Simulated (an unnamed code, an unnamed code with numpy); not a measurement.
# BAs: the band gap under zero-point and thermal motion, part 3 of 3

Wanted: the zero-point renormalisation and temperature dependence of the gap of BAs.

unnamed code; DFT LDA, scalar-relativistic, plane waves, PAW.

So far, gap on the ground-state mesh (eV): step 2 (run at the given cell) 1.13; step 3 (effective masses) 1.13; step 6 (frozen phonon, amplitude 0.15743 amu½ Å) 0.747; step 9 (phonons, k-mesh 10×10×10, q mesh 2×2×2) 1.13; step 17 (another volume, V/V0 0.985) 1.12.

### 19. Phonons, k-mesh 12×12×12, q mesh 3×3×3 (run 2) (continued)

LO-TO term included. Phonon branches along the path, in cm⁻¹:

| point | branch 1 | branch 2 | branch 3 | branch 4 | branch 5 | branch 6 |
| --- | --- | --- | --- | --- | --- | --- |
| Γ | 0 | 0 | 0 | 691 | 691 | 694 |
| halfway | 150 | 150 | 230 | 659 | 659 | 714 |
| X | 190 | 190 | 315 | 616 | 616 | 726 |
| halfway | 190 | 208 | 308 | 617 | 620 | 721 |
| U | 187 | 243 | 287 | 621 | 630 | 712 |
| jump to K | 187 | 243 | 287 | 621 | 630 | 712 |
| halfway | 132 | 170 | 234 | 665 | 670 | 700 |
| Γ | 0 | 0 | 0 | 691 | 691 | 694 |
| halfway | 110 | 110 | 222 | 676 | 676 | 699 |
| L | 139 | 139 | 306 | 662 | 662 | 699 |
| halfway | 175 | 214 | 289 | 637 | 649 | 702 |
| W | 213 | 250 | 270 | 616 | 634 | 706 |
| halfway | 202 | 213 | 300 | 616 | 624 | 717 |
| X | 190 | 190 | 315 | 616 | 616 | 726 |

The highest branch reaches 726 cm⁻¹ on this path, at X. No branch goes imaginary on this path.

### 20. Another volume, V/V0 1.015

The cell differs from the one that the last finished run ended in (a 3.361 → 3.395 Å, b 3.361 → 3.395 Å, c 3.361 → 3.395 Å).

input.yaml

```yaml
crystal:
  lattice:
    - [0.0, 2.4003832802, 2.4003832802]
    - [2.4003832802, 0.0, 2.4003832802]
    - [2.4003832802, 2.4003832802, 0.0]
  atoms:
    - { symbol: B, position: [0.0, 0.0, 0.0] }
    - { symbol: As, position: [0.75, 0.75, 0.75] }
kpoints:
  mp_grid: { grid: [12, 12, 12] }
hamiltonian:
  xc: lda
scf:
  occupations: { method: fixed }
output:
  forces: true
  stress: true
  eigenvalues: true
```

Started as:

```console
dft run input.yaml --threads 8 --pin off --max-ram 16384MiB --backend cpu --events-out ev --progress --plain --runs-dir out
```

Run time: 0.8 s. Hardware: 8 threads of Intel Xeon at 2.70GHz, shared host; peak memory 0.37 GiB; 3.2 s of CPU time.

Numbers from this step:

```
free energy                         : -4923.5071 eV
pressure                            : -5.813 GPa
energy per atom                     : -2461.7535 eV
volume per atom                     : 13.83 Å³
gap on the ground-state mesh        : 1.149 eV
direct gap on the ground-state mesh : 3.234 eV
```

Between step 17 and this run (V/V0 1.015) the value for the gap on the ground-state mesh moves from 1.12 eV to 1.15 eV.

### 21. Band edges at this volume, V/V0 1.015

input.yaml, the sections that differ from step 20:

```yaml
scf:
  occupations: { method: gaussian, width: 0.01 }
  n_extra_bands: 8
output:
  eigenvalues: true
  eigenstates: { kpoints: [[0.0, 0.0, 0.0], [0.0, 0.400289041, 0.400289041]] }
checkpoint:
  read: start.run
  write: ck
  compress: false
  write_wavefunctions: false
  write_every: 100000
# crystal, kpoints, hamiltonian: as in step 20
```

It took 1.1 s on 8 threads; peak memory 0.39 GiB; 4.6 s of CPU time.

From the run's Fermi level; bands 1 to 9 are filled. Levels at the listed points:

| k1 | k2 | k3 | band 7 (eV) | band 8 (eV) | band 9 (eV) | band 10 (eV) | band 11 (eV) | band 12 (eV) |
| --- | --- | --- | --- | --- | --- | --- | --- | --- |
| 0 | 0 | 0 | -0.5745 | -0.5745 | -0.5745 | 2.66 | 2.66 | 2.66 |
| 0 | 0.4003 | 0.4003 | -7.774 | -4.361 | -4.361 | 0.5678 | 1.633 | 9.612 |

### 22. Phonons, k-mesh 12×12×12, q mesh 3×3×3 (run 3)

input.yaml, the sections that differ from step 21:

```yaml
scf:
  occupations: { method: fixed }
output:
  eigenvalues: true
phonons:
  method: dfpt
  qmesh: [3, 3, 3]
  temperatures: { t_max: 1000, t_step: 50 }
  qpath:
    path:
      - [[0.0, 0.0, 0.0], [-0.5, -0.5, 0.0], [-0.375, -0.375, 0.25]]
      - [[-0.375, 0.0, 0.375], [0.0, 0.0, 0.0], [0.0, 0.0, 0.5], [-0.5, -0.25, 0.25], [-0.5, -0.5, 0.0]]
    npoints: 10
# crystal, kpoints, hamiltonian: as in step 21
# checkpoint: removed
```

It took 49 s on 8 threads; peak memory 1.2 GiB.

### 23. Thermal expansion and the gap

Mode Grüneisen parameters and the bulk modulus give the expansion, and the volume potential turns it into a shift of the gap.

This step: DFT LDA, scalar-relativistic, plane waves, PAW (unnamed code with numpy post-processing).

Numbers from this step:

```
bulk modulus                            : 130.9 GPa
mean Grüneisen                          : 0.924
volume deformation potential of the gap : 0.866 eV
```

Modes matched by rank; isotropic. Lattice part, by row:

| T (K) | dV/V from the static cell (%) | volume expansion (1e-6/K) | gap shift (meV) |
| --- | --- | --- | --- |
| 0 | 0.8 | - | 6.9 |
| 100 | 0.81 | 3.12 | 7 |
| 200 | 0.867 | 8.45 | 7.5 |
| 300 | 0.976 | 13 | 8.5 |
| 400 | 1.122 | 15.9 | 9.7 |
| 600 | 1.471 | 18.6 | 12.7 |
| 800 | 1.857 | 19.8 | 16.1 |

### 24. Summary of results

| Quantity | Value |
| --- | --- |
| zero-point shift from zone-centre modes alone | -52 meV |
| gap shift at 0 K, 2×2×2 cells (16 atoms) | -79 meV ± 3 |
| gap shift at 0 K, 3×3×3 cells (54 atoms) | -92 meV ± 3 |
| gap shift at 300 K, 3×3×3 cells (54 atoms) | -103 meV ± 5 |
| gap shift at 600 K, 3×3×3 cells (54 atoms) | -147 meV ± 8 |
| shift by zero-point expansion | 7 meV |
| further shift by expansion from 0 to 300 K | 2 meV |

In words: Zero-point motion shifts the gap of BAs by about -92 meV in a supercell of 54 atoms. From 0 to 600 K the vibrations narrow the gap by 55 meV at fixed cell. The zero-point shift moves from -79 to -92 meV between the smallest and the largest supercell, so size matters more than the noise. The method is adiabatic and samples the harmonic distribution with a few configurations. The expansion comes from force constants on a 3×3×3 mesh. Among zone-centre modes the one at 680 cm⁻¹ moves the gap most. Zone-centre modes alone weigh one wavevector as if it stood for the whole zone. Spin–orbit coupling is left out, which can shift and split bands of the heavier elements. The cell is held at the given size, where this functional leaves a pressure of -3.9 GPa; gaps, masses and elastic constants belong to that cell.

Computed beside measured:

```
                 quantity  measured              LDA  LDA, the unnamed code with numpy
band gap (least gap) (eV)      1.82  1.13 (-0.69 eV)                       -
       bulk modulus (GPa)       148                -           131 (-11.6 %)
```

Measured values from arxiv:1911.11281 (2019).

How well it matches: The band gap is off by -0.69 eV: a clear miss. Local and semilocal functionals usually give gaps below the measured ones. An optical gap can lie under the band gap by the exciton's binding. Zero-point and thermal motion shift the measured gap. The bulk modulus is off by -11.6 %: fair agreement. The grades are ours: good and fair within 5 and 12 % for the bulk modulus. Zero-point motion and thermal motion are not in the computed bulk modulus. No cell relaxation is part of this session.

[Launcher and loader lines and one remark on files are left out of these logs.]

[Logs are printed without paths, hosts, clocks, repeated set-up lines and the standing remarks that a program may print on its own settings, such as how far it seeks lower states.]

[Hosts, paths, dates, database ids (printed as entryN), source tags and the programs' standing remarks are cut or masked in the printed files.]
